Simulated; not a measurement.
# Mo_Ru in RuS2 (Pa-3), charge +1

Aim: the structure, spin and electronic states of Mo_Ru in RuS2 (Pa-3) with charge +1. The model is a cell of 24 host atoms with 1 Ru taken out and 1 Mo put in.

Program: an electronic-structure code. Level of theory: plane-wave PAW DFT, PBEsol; relaxation and single points of a defect supercell at fixed charge in a uniform background. Results are calculated unless marked as measured.

## Step 1: Set-up

The cell holds 24 atoms: 7 Ru, 1 Mo and 16 S. Cell: a = 7.892 Å, b = 7.892 Å, c = 7.892 Å, α = 60.0°, β = 60.0°, γ = 60.0°. It derives from RuS2 (space group Pa-3). Nearest the centre at fractional (0.500, 0.500, 0.500): Mo8 at 0.00 Å, S14 at 2.34 Å, S12 at 2.34 Å, S19 at 2.34 Å, S9 at 2.34 Å, S24 at 2.34 Å, S21 at 2.34 Å, S10 at 3.54 Å. The cell carries charge +1.

The host's dielectric constants go in as inputs: 16.58 for the electrons alone, 20.97 with the ions, computed on the host (DFPT, PBEsol).

The cell's shortest repeat is 7.9 Å.

The run is spin-polarised, with the moment locked to 1 μB.

## Step 2: Relaxation, PBEsol

The atoms start from small random displacements, which break the site symmetry. Forces are taken on a 2×2×2 shifted mesh. The cell holds 1 electron fewer than the neutral one, with a uniform background that keeps it neutral on the whole. The electron count is odd, so at least one spin is unpaired; this run locks the moment at 1 μB.

File qp1_M1.relax/input.yaml:

```yaml
crystal:
  lattice:
    - [0.0, 5.58082813, 5.58082813]
    - [5.58082813, 0.0, 5.58082813]
    - [5.58082813, 5.58082813, 0.0]
  atoms:
    - { symbol: Ru, position: [0.0, 0.5, 0.5] }
    - { symbol: Ru, position: [0.5, 0.0, 0.0] }
    - { symbol: Ru, position: [0.0, 0.0, 0.5] }
    - { symbol: Ru, position: [0.5, 0.5, 0.0] }
    - { symbol: Ru, position: [0.0, 0.5, 0.0] }
    - { symbol: Ru, position: [0.5, 0.0, 0.5] }
    - { symbol: Ru, position: [0.0, 0.0, 0.0] }
    - { symbol: Mo, position: [0.5, 0.5, 0.5], spin: 1.0 }
    - { symbol: S, position: [0.30686084, 0.57941747, 0.80686084] }
    - { symbol: S, position: [0.80686084, 0.07941747, 0.30686084] }
    - { symbol: S, position: [0.07941747, 0.30686084, 0.80686084] }
    - { symbol: S, position: [0.57941747, 0.80686084, 0.30686084] }
    - { symbol: S, position: [0.30686084, 0.80686084, 0.07941747] }
    - { symbol: S, position: [0.80686084, 0.30686084, 0.57941747] }
    - { symbol: S, position: [0.30686084, 0.30686084, 0.30686084] }
    - { symbol: S, position: [0.80686084, 0.80686084, 0.80686084] }
    - { symbol: S, position: [0.19313916, 0.19313916, 0.19313916] }
    - { symbol: S, position: [0.69313916, 0.69313916, 0.69313916] }
    - { symbol: S, position: [0.19313916, 0.69313916, 0.42058253] }
    - { symbol: S, position: [0.69313916, 0.19313916, 0.92058253] }
    - { symbol: S, position: [0.42058253, 0.19313916, 0.69313916] }
    - { symbol: S, position: [0.92058253, 0.69313916, 0.19313916] }
    - { symbol: S, position: [0.19313916, 0.92058253, 0.69313916] }
    - { symbol: S, position: [0.69313916, 0.42058253, 0.19313916] }
  host:
    repeats: [1, 1, 1]
    atoms:
      - { symbol: Ru, position: [0.0, 0.5, 0.5] }
      - { symbol: Ru, position: [0.5, 0.0, 0.0] }
      # ... 22 more atoms of the perfect host
total_charge: 1
basis:
  ecutwfc: 420
  xc_grid: 2
hamiltonian:
  xc: pbesol
  pseudopotentials: { kind: paw, paw: { folder: soft_1 }, xc_functional: pbe }
kpoints:
  mp_grid: { grid: [2, 2, 2], shift: [0.5, 0.5, 0.5] }
magnetization:
  spin_polarized: true
  initial_magnetization: 1
  spin_locking: { lock_magnetization: hard }
scf:
  occupations: { method: fixed }
  max_iter: 100
output:
  forces: true
  charged_corrections:
    epsilon: 16.58
    static_epsilon: 20.97
    defect_position: [0.5, 0.5, 0.5]
relax:
  f_tol: 0.02
  max_steps: 80
  random_displacement: { seed: 1284 }
checkpoint:
  write: "../qp1_M1.relax.run"
  compress: false
  write_wavefunctions: true
  write_every: 100000
```

Launch:

```console
> dft run input.yaml --threads 4 --pin off --max-ram 15073MiB --backend cpu --events-out ev --progress --plain --runs-dir out
```

Numbers of over 12 decimals in the logs are rounded to 6 here.

Output:

```text
[... repeated set-up lines and file paths are left out, and long positions are rounded to six places ...]
Engine: dft, aarch64-unknown-linux-gnu
Pseudopotentials: kind: paw
Pseudopotential: Ru, paw, valence charge 16, recommended cutoff 420 eV (normal), soft_1/Ru.paw
Pseudopotential: Mo, paw, valence charge 14, recommended cutoff 420 eV (normal), soft_1/Mo.paw
Pseudopotential: S, paw, valence charge 6, recommended cutoff 420 eV (normal), soft_1/S.paw
Functional definition: PBEsol
  exchange = pbesol_x
  correlation = pbesol_c
Crystal: 24 atoms, lattice volume = 347.637 Å³
Basis set: ecut = 420 eV, 6855 PW (Γ), exchange–correlation on 108×108×108 points (8 copies of the dense FFT grid, shifted against one another)
Bands: 135, of which v1, the nominal top of the filled ones, is band 111 counted from 1 (110 counted from 0)
Symmetry: 1 space group operations
k-points: 4 of 8 (time reversal used)
Non-local potential: Ru, projectors of the file, l = 0: 3, l = 1: 2, l = 2: 2, l = 3: 1
Non-local potential: Mo, projectors of the file, l = 0: 3, l = 1: 2, l = 2: 2, l = 3: 1
Non-local potential: S, projectors of the file, l = 0: 2, l = 1: 2, l = 2: 1
PAW form: soft (Blöchl's): semilocal exchange-correlation on the pseudo side does not see the compensation charge
PAW frozen core: Ru, regenerated for the run's functional, and the local potential with it (the file was generated under x = pbe(κ = 0.804, μ = 0.219515), c = pbe(β = 0.066725))
PAW frozen core: Mo, regenerated for the run's functional, and the local potential with it (the file was generated under x = pbe(κ = 0.804, μ = 0.219515), c = pbe(β = 0.066725))
PAW frozen core: S, regenerated for the run's functional, and the local potential with it (the file was generated under x = pbe(κ = 0.804, μ = 0.219515), c = pbe(β = 0.066725))
PAW one-centre angular grid: Ru, 590 points (default); XC on 64 Gauss nodes
PAW one-centre angular grid: Mo, 590 points (default); XC on 64 Gauss nodes
PAW one-centre angular grid: S, 110 points (default); XC on 64 Gauss nodes
Initial density: superposition of atomic densities (chi_scale 0.1, normalization cell)
Starting moments: Σ|m| = 1 μB on 1 of 24 sites
Initial wavefunctions: pseudopotential atomic-orbital guess
Functional: x = pbesol(κ = 0.804, μ = 0.123457), c = pbesol(β = 0.046)
SCF iter   1: F=—  HF=-59802.655857 eV  |F-HF|=—  |Δ(HF+E_count)|=         —  Δρ=4.03e-2 (↑4.03e-2 ↓3.76e-2)  dr2=1.36e1  dr2_m=1.82e-1  M=1.000 μB ∫|m|=1.048 μB  β_m=0.30  ethr=3.10e-3  ⟨swp⟩=5.2  Hψ=4110  notcnv=0  defer=152
preconditioner: auto → Resta (q_TF=auto, 2.530 Å⁻¹)  ε∞=9.5  [insulator: Δε(μ)=0.043 eV  Ē_g=8.572 eV  n_scr=112 (ndim 8)  ℏωp=25.0 eV  f_vac=0.000  ε∞_Penn≈9.5]
spin=Collinear: Resta preconditioning applied to the charge; magnetization (m = ρ↑ − ρ↓) channel mixes plain (no charge-response kernel on spin).
SCF iter   2: F=—  HF=-59800.610300 eV  |F-HF|=—  |Δ(HF+E_count)|=    2.05e0  Δρ=2.54e-2 (↑2.54e-2 ↓2.48e-2)  dr2=3.71e0  dr2_m=8.02e-2  M=1.000 μB ∫|m|=1.068 μB  β_m=0.46  ethr=3.10e-3  ⟨swp⟩=3.8  Hψ=1800  notcnv=0  defer=174
SCF iter   3: F=—  HF=-59799.811486 eV  |F-HF|=—  |Δ(HF+E_count)|=   7.99e-1  Δρ=1.06e-2 (↑1.04e-2 ↓1.06e-2)  dr2=7.08e-1  dr2_m=1.46e-2  M=1.000 μB ∫|m|=1.095 μB  β_m=0.63  ethr=1.68e-3  ⟨swp⟩=2.1  Hψ=1008  notcnv=0  defer=180
SCF iter   4: F=—  HF=-59799.683376 eV  |F-HF|=—  |Δ(HF+E_count)|=   1.28e-1  Δρ=3.49e-3 (↑3.48e-3 ↓3.49e-3)  dr2=3.97e-1  dr2_m=8.64e-4  M=1.000 μB ∫|m|=1.101 μB  β_m=0.51  ethr=3.20e-4  ⟨swp⟩=2.1  Hψ=1393  notcnv=0  defer=180
SCF iter   5: F=—  HF=-59799.656144 eV  |F-HF|=—  |Δ(HF+E_count)|=   2.72e-2  Δρ=1.24e-3 (↑1.21e-3 ↓1.24e-3)  dr2=1.36e-2  dr2_m=5.83e-4  M=1.000 μB ∫|m|=1.118 μB  β_m=0.74  ethr=1.80e-4  ⟨swp⟩=2.0  Hψ=1147  notcnv=0  defer=180
SCF iter   6: F=—  HF=-59799.658441 eV  |F-HF|=—  |Δ(HF+E_count)|=   2.30e-3  Δρ=8.66e-4 (↑8.60e-4 ↓8.66e-4)  dr2=1.93e-2  dr2_m=1.80e-4  M=1.000 μB ∫|m|=1.123 μB  β_m=0.74  ethr=6.16e-6  ⟨swp⟩=3.2  Hψ=1973  notcnv=0  defer=180
SCF iter   7: F=—  HF=-59799.657414 eV  |F-HF|=—  |Δ(HF+E_count)|=   1.03e-3  Δρ=3.79e-4 (↑3.79e-4 ↓3.70e-4)  dr2=3.12e-3  dr2_m=8.42e-5  M=1.000 μB ∫|m|=1.128 μB  β_m=0.67  ethr=6.16e-6  ⟨swp⟩=2.0  Hψ=1348  notcnv=0  defer=180
SCF iter   8: F=—  HF=-59799.657171 eV  |F-HF|=—  |Δ(HF+E_count)|=   2.44e-4  Δρ=1.77e-4 (↑1.77e-4 ↓1.69e-4)  dr2=3.85e-4  dr2_m=4.75e-5  M=1.000 μB ∫|m|=1.130 μB  β_m=0.83  ethr=1.41e-6  ⟨swp⟩=1.2  Hψ=1110  notcnv=0  defer=170
SCF iter   9: F=—  HF=-59799.657302 eV  |F-HF|=—  |Δ(HF+E_count)|=   1.31e-4  Δρ=2.59e-4 (↑1.47e-4 ↓2.59e-4)  dr2=8.18e-4  dr2_m=5.68e-5  M=1.000 μB ∫|m|=1.134 μB  β_m=0.73  ethr=1.74e-7  ⟨swp⟩=2.0  Hψ=1719  notcnv=0  defer=173
SCF iter  10: F=—  HF=-59799.657333 eV  |F-HF|=—  |Δ(HF+E_count)|=   3.08e-5  Δρ=1.40e-4 (↑1.30e-4 ↓1.40e-4)  dr2=3.35e-5  dr2_m=5.27e-5  M=1.000 μB ∫|m|=1.140 μB  β_m=0.86  ethr=1.74e-7  ⟨swp⟩=2.0  Hψ=1679  notcnv=0  defer=174
SCF iter  11: F=—  HF=-59799.657417 eV  |F-HF|=—  |Δ(HF+E_count)|=   8.44e-5  Δρ=1.85e-4 (↑1.09e-4 ↓1.85e-4)  dr2=1.04e-4  dr2_m=6.05e-5  M=1.000 μB ∫|m|=1.144 μB  β_m=0.86  ethr=4.52e-9  ⟨swp⟩=5.0  Hψ=3618  notcnv=0
SCF iter  12: F=-59799.657863 eV  HF=-59799.658080 eV  |F-HF|=2.17e-4  |Δ(HF+E_count)|=   6.63e-4  Δρ=2.34e-4 (↑1.76e-4 ↓2.34e-4)  dr2=3.52e-4  dr2_m=9.10e-5  M=1.000 μB ∫|m|=1.193 μB  β_m=0.88  ethr=1.52e-8  ⟨swp⟩=4.0  Hψ=2694  notcnv=0  defer=180  recentre
SCF iter  13: F=-59799.658041 eV  HF=-59799.658093 eV  |F-HF|=5.15e-5  |Δ(HF+E_count)|=   1.20e-5  Δρ=2.07e-4 (↑1.35e-4 ↓2.07e-4)  dr2=1.44e-4  dr2_m=7.99e-5  M=1.000 μB ∫|m|=1.192 μB  β_m=0.60  ethr=1.52e-8  ⟨swp⟩=2.4  Hψ=1845  notcnv=0  defer=180
SCF iter  14: F=-59799.658669 eV  HF=-59799.658689 eV  |F-HF|=2.02e-5  |Δ(HF+E_count)|=   5.96e-4  Δρ=1.73e-4 (↑1.60e-4 ↓1.73e-4)  dr2=1.12e-4  dr2_m=6.32e-5  M=1.000 μB ∫|m|=1.252 μB  β_m=0.98  ethr=1.52e-8  ⟨swp⟩=4.0  Hψ=2692  notcnv=0  defer=180
SCF iter  15: F=-59799.658779 eV  HF=-59799.658796 eV  |F-HF|=1.73e-5  |Δ(HF+E_count)|=   1.07e-4  Δρ=1.51e-4 (↑1.01e-4 ↓1.51e-4)  dr2=6.86e-5  dr2_m=4.12e-5  M=1.000 μB ∫|m|=1.259 μB  β_m=0.99  ethr=1.52e-8  ⟨swp⟩=2.9  Hψ=1830  notcnv=0  defer=180
SCF iter  16: F=-59799.658889 eV  HF=-59799.659020 eV  |F-HF|=1.31e-4  |Δ(HF+E_count)|=   2.24e-4  Δρ=1.32e-4 (↑1.11e-4 ↓1.32e-4)  dr2=1.74e-4  dr2_m=2.70e-5  M=1.000 μB ∫|m|=1.298 μB  β_m=1.00  ethr=1.52e-8  ⟨swp⟩=3.0  Hψ=2659  notcnv=0  defer=180
[...]
SCF iter   8: F=-59800.610240 eV  HF=-59800.610240 eV  |F-HF|=6.16e-9  |Δ(HF+E_count)|=   2.23e-8  Δρ=2.06e-6 (↑1.93e-6 ↓2.06e-6)  dr2=6.99e-9  dr2_m=1.17e-8  M=1.000 μB ∫|m|=1.091 μB  β_m=0.88  ethr=4.52e-11  ⟨swp⟩=4.0  Hψ=3284  notcnv=0
iter 9 did not close the SCF: its close was put off for a magnetic moment that had not settled (scf_convergence_deferred on its scf_iter line)
SCF iter   9: F=-59800.610240 eV  HF=-59800.610240 eV  |F-HF|=1.74e-8  |Δ(HF+E_count)|=   3.48e-8  Δρ=1.56e-6 (↑1.56e-6 ↓1.43e-6)  dr2=2.34e-8  dr2_m=4.52e-9  M=1.000 μB ∫|m|=1.091 μB  β_m=0.88  ethr=3.16e-12  ⟨swp⟩=1.9  Hψ=3014  notcnv=0
iter 10 did not close the SCF: its close was put off for a magnetic moment that had not settled (scf_convergence_deferred on its scf_iter line)
SCF iter  10: F=-59800.610240 eV  HF=-59800.610240 eV  |F-HF|=1.47e-8  |Δ(HF+E_count)|=   1.12e-8  Δρ=1.18e-6 (↑1.07e-6 ↓1.18e-6)  dr2=1.78e-8  dr2_m=1.92e-9  M=1.000 μB ∫|m|=1.091 μB  β_m=0.80  ethr=3.16e-12  ⟨swp⟩=1.9  Hψ=3119  notcnv=0
iter 11 did not close the SCF: its close was put off for a magnetic moment that had not settled (scf_convergence_deferred on its scf_iter line)
SCF iter  11: F=-59800.610240 eV  HF=-59800.610240 eV  |F-HF|=3.22e-9  |Δ(HF+E_count)|=   4.23e-9  Δρ=6.91e-7 (↑5.26e-7 ↓6.91e-7)  dr2=4.23e-9  dr2_m=6.86e-10  M=1.000 μB ∫|m|=1.091 μB  β_m=0.78  ethr=3.16e-12  ⟨swp⟩=1.0  Hψ=2882  notcnv=0
SCF iter  12: F=-59800.610240 eV  HF=-59800.610240 eV  |F-HF|=1.17e-9  |Δ(HF+E_count)|=   2.40e-9  Δρ=2.88e-7 (↑2.52e-7 ↓2.88e-7)  dr2=1.37e-9  dr2_m=8.99e-11  M=1.000 μB ∫|m|=1.091 μB  ethr=1.91e-12  ⟨swp⟩=1.0  Hψ=2884  notcnv=0
SCF 10 converged in 12 iterations: F = -59800.610240 eV  dr2 = 1.37e-9
relax step  10: F+E_penalty+E_count = -59800.61024008 eV  Δ(F+E_penalty+E_count) = -5.263e-5 eV  max|allowed force component| = 9.473e-3 eV/Å  Δτ_max = 0.0017 Å  (12 SCF iters, accepted)
NSCF: frozen V_eff on 4 k-points
the band table was solved once a step of the walk had ended and its energy, with any forces and stress, was formed, with the checks that follow a solve (5313 applications of the Hamiltonian). They found nothing against the state; [...]
SCF converged after 12 iterations
Stability checked in part: among states of this total moment the steps that led to this state did not find it unstable. No probe was made; neither looks for a lower state of another moment (fixed_total_moment; see scf.lower_state_search)
Magnetization: 1.0000 μB (111.0000 up, 110.0000 down)
Absolute magnetization: 1.0920 μB (∫|ρ↑−ρ↓|, with the PAW one-centre terms)
Spin contamination: 0.0158 ħ² per cell (⟨S²⟩ above its minimum at these occupations)
Per-site moments (μB) at R_I (Å): [(0.011018, 0.958546), (0.012642, 0.938149), (0.026469, 0.946208), [... 21 left out ...]
Free energy (F): -59800.610240 eV
Harris-Foulkes:  -59800.610240 eV  (|F-HF|=1.17e-9)
Internal energy: -59800.610240 eV  (E = F + TS)
E sigma→0 (E₀):  -59800.610240 eV
Fermi energy:    13.887111 (↑ 13.772149, ↓ 13.887111) eV
--- Per-component energies (eV) ---
  E_band       = -917.081158
  E_kinetic    = 5370.930661
  E_local      = -15545.345042  (includes V_loc(G=0)·N_el)
  E_nonlocal   = 3605.783330
  E_hartree    = 5520.335935
  E_xc         = -2775.824117
  E_vxc        = -3055.274171  (∫ρ·V_xc dr)
  E_paw        = -36716.892666  (= ΣΔE_a)
  E_vpaw       = -2333.850976  (= ΣTr[D̂ρ^β])
  E_aug_tail   = 0.004364  (compensation charges beyond the density's cutoff)
  E_ewald      = -19262.576272
  E_core_change = 2.973567  (= ΣΔE_core)
  E_smearing   = -0.000000  (= −TS)
  E_closure    = 0.000000  (closes the sum)
  E_deformation_potential = 20.360153  (in the stress; not in F)
  Σ components = -59800.610240   (vs F -59800.610240, Δ=0.00e0)
--- Forces (eV/Å), atoms counted from 1 ---
  atom   1  Ru    -0.00018963     0.00150253     0.00166204
  atom   2  Ru    -0.00065265     0.00065460    -0.00002125
  atom   3  Ru    -0.00095135    -0.00110644    -0.00094049
  atom   4  Ru     0.00105654    -0.00167523     0.00007131
  atom   5  Ru    -0.00048469     0.00000297     0.00070183
  atom   6  Ru     0.00225388     0.00089517     0.00057338
  atom   7  Ru     0.00049730     0.00083845    -0.00007040
  atom   8  Mo     0.00350186     0.00037291    -0.00436582
  atom   9  S     -0.00237515     0.00253107     0.00208790
  atom  10  S     -0.00242474     0.00345871    -0.00215363
  atom  11  S     -0.00131643    -0.00125178     0.00444453
  atom  12  S     -0.00160894     0.00108211     0.00129268
  atom  13  S      0.00041280    -0.00137027    -0.00224312
  atom  14  S     -0.00097917    -0.00155706     0.00161753
  atom  15  S     -0.00003981     0.00087837    -0.00114224
  atom  16  S      0.00011495    -0.00019286     0.00074901
  atom  17  S      0.00040553     0.00050249    -0.00038985
  atom  18  S      0.00096571    -0.00061527     0.00006706
  atom  19  S     -0.00147053    -0.00147191     0.00476871
  atom  20  S      0.00025272     0.00239689     0.00113382
  atom  21  S     -0.00240745    -0.00007677    -0.00947263
  atom  22  S      0.00136758    -0.00005985    -0.00103390
  atom  23  S     -0.00059536    -0.00133413     0.00036090
  atom  24  S      0.00466667    -0.00440374     0.00230463
  max |Σ_I F_I| component: 2.00e-6 eV/Å
--- Charged-cell corrections in eV (Makov–Payne, q = +1.000 e, ε = 20.970) ---
  F (periodic)     = -59800.610240  (uncorrected; the corrections below are reported, never added to it)
  E_corr1          = +0.141033  (monopole, q²α_M/2εL)
  F Makov-Payne    = -59800.469207  (F + E_corr1; no measured alignment; for a localised charge, not one spread in a band: unchecked)
  no potential alignment in this run, which stands beside a crystal: run the host's input off dft write-host-input, and read the two finished runs by dft place-levels (neither reads a slab, a wire or a sheet, whose cell leaves a vacuum)
--- Band table (eV; the first three rows and the last of 8) ---
  k-point 0 ↑: bands = ["-58.2842", "-58.2685", "-58.2337", "-58.2288", [... 127 left out ...] "18.1570", "18.2623", "18.3192", "18.5053"]
  k-point 1 ↑: bands = ["-58.2842", "-58.2685", "-58.2337", "-58.2288", [... 127 left out ...] "17.5875", "17.7311", "17.7968", "18.1008"]
  [... further k-points left out ...]
--- Relaxed structure (10 steps of the walk, 8 accepted, 0 SCFs on fresh bases) ---
  F+E_penalty+E_count = -59800.61024008 eV   max|allowed force component| = 9.473e-3 eV/Å
  atoms:
    - { symbol: Ru, position: [0.002250, 0.500276, 0.502500] }
    - { symbol: Ru, position: [0.499870, -0.003322, 0.006671] }
    - { symbol: Ru, position: [-0.003326, 0.005974, 0.499706] }
    - { symbol: Ru, position: [0.500729, 0.502782, -0.000700] }
    - { symbol: Ru, position: [0.005870, 0.500627, -0.003908] }
    - { symbol: Ru, position: [0.502343, 0.003118, 0.499143] }
    - { symbol: Ru, position: [-0.000238, -0.000456, 0.000983] }
    - { symbol: Mo, position: [0.499239, 0.481815, 0.488596] }
    - { symbol: S, position: [0.309467, 0.581712, 0.805674] }
    - { symbol: S, position: [0.810992, 0.078297, 0.304405] }
    - { symbol: S, position: [0.078027, 0.304779, 0.810268] }
    - { symbol: S, position: [0.581915, 0.806089, 0.309724] }
    - { symbol: S, position: [0.305286, 0.809927, 0.079094] }
    - { symbol: S, position: [0.806543, 0.311849, 0.580516] }
    - { symbol: S, position: [0.308397, 0.308726, 0.306959] }
    - { symbol: S, position: [0.808009, 0.808519, 0.807640] }
    - { symbol: S, position: [0.194185, 0.194796, 0.194341] }
    - { symbol: S, position: [0.694897, 0.695244, 0.693449] }
    - { symbol: S, position: [0.182982, 0.704059, 0.422616] }
    - { symbol: S, position: [0.692359, 0.192604, 0.923310] }
    - { symbol: S, position: [0.417363, 0.179082, 0.710750] }
    - { symbol: S, position: [0.923685, 0.691671, 0.193866] }
    - { symbol: S, position: [0.193500, 0.922945, 0.691333] }
    - { symbol: S, position: [0.708518, 0.421609, 0.172006] }
```

Wall time 5.1 min (4 threads of Arm Neoverse V1, shared host); peak memory 1.4 GiB; 19 min of CPU time.

Relaxation path:

| step | energy less that of the first step (eV) | largest force component (eV/Å) |
| --- | --- | --- |
| 1 | 0.0000 | 1.3782 |
| 2 | -0.6220 | 0.7735 |
| 3 | -0.8920 | 0.4354 |
| 4 | -0.8301 | 0.9704 |
| 5 | -0.9382 | 0.2571 |
| 6 | -0.9091 | 0.5178 |
| 7 | -0.9490 | 0.1057 |
| 8 | -0.9509 | 0.0268 |
| 9 | -0.9511 | 0.0113 |
| 10 | -0.9511 | 0.0095 |

Relaxation steps 4, 6 were tried and not accepted.

The atoms that moved most (Å, from the sites as typed, ahead of the random displacement, the mean shift of all atoms taken out):

| atom | dx | dy | dz | length |
| --- | --- | --- | --- | --- |
| Mo8 | -0.166 | -0.073 | -0.112 | 0.213 |
| S24 | -0.113 | -0.037 | 0.086 | 0.146 |
| S21 | 0.019 | 0.075 | -0.102 | 0.129 |
| S19 | 0.072 | -0.050 | -0.002 | 0.088 |
| Ru2 | 0.018 | 0.031 | -0.025 | 0.044 |
| Ru3 | 0.031 | -0.025 | 0.009 | 0.041 |
| S14 | 0.034 | -0.001 | 0.020 | 0.039 |
| Ru5 | -0.019 | 0.006 | 0.030 | 0.036 |

The relaxed structure:

```xyz
24
Lattice="0.0000 5.5808 5.5808 5.5808 0.0000 5.5808 5.5808 5.5808 0.0000" Properties=species:S:1:pos:R:3 pbc="T T T"
Ru    5.5963    2.8169    2.8045
Ru    0.0187    2.8269    2.7711
Ru    2.8221    2.7702    0.0148
Ru    2.8020    2.7906    5.6004
Ru    2.7721    0.0109    2.8267
Ru    2.8030    5.5891    2.8209
Ru    0.0029    0.0042   -0.0039
Mo    5.4157    5.5129    5.4751
S     7.7428    6.2234    4.9735
S     2.1358    6.2248    4.9630
S     6.2229    4.9574    2.1364
S     6.2272    4.9761    7.7462
S     4.9615    2.1452    6.2238
S     4.9801    7.7409    6.2416
S     3.4360    3.4342    3.4441
S     9.0195    9.0167    9.0216
S     2.1717    2.1683    2.1708
S     7.7501    7.7481    7.7581
S     6.2878    3.3797    4.9504
S     6.2277    9.0168    4.9388
S     4.9660    6.2958    3.3287
S     4.9420    6.2369    9.0150
S     9.0090    4.9381    6.2307
S     3.3129    4.9141    6.3070
```

The largest force component ends at 0.0095 eV/Å, within the tolerance of 0.02 eV/Å. The energy fell by 0.95 eV, counted from the randomly displaced start.

Neighbours of Mo8 at the end:

| atom | distance (Å) |
| --- | --- |
| S21 | 2.329 |
| S24 | 2.339 |
| S19 | 2.364 |
| S14 | 2.396 |
| S12 | 2.471 |
| S9 | 2.484 |
| S10 | 3.395 |
| S11 | 3.480 |
| S13 | 3.480 |
| S15 | 3.516 |

(Continued in part 2 of 2.)

[Logs are printed without paths, hosts, clocks, repeated set-up lines and the standing remarks that a program may print on its own settings, such as how far it seeks lower states.]

[Hosts, paths, dates, database ids (printed as entryN), source tags and the programs' standing remarks are cut or masked in the printed files.]

[A defect's name tells the site on which it was built; relaxed atoms can leave that site.]

[For some hosts the program warned that the k-mesh of the response run may be too coarse for force constants and the static dielectric constant; such warnings are not shown here.]
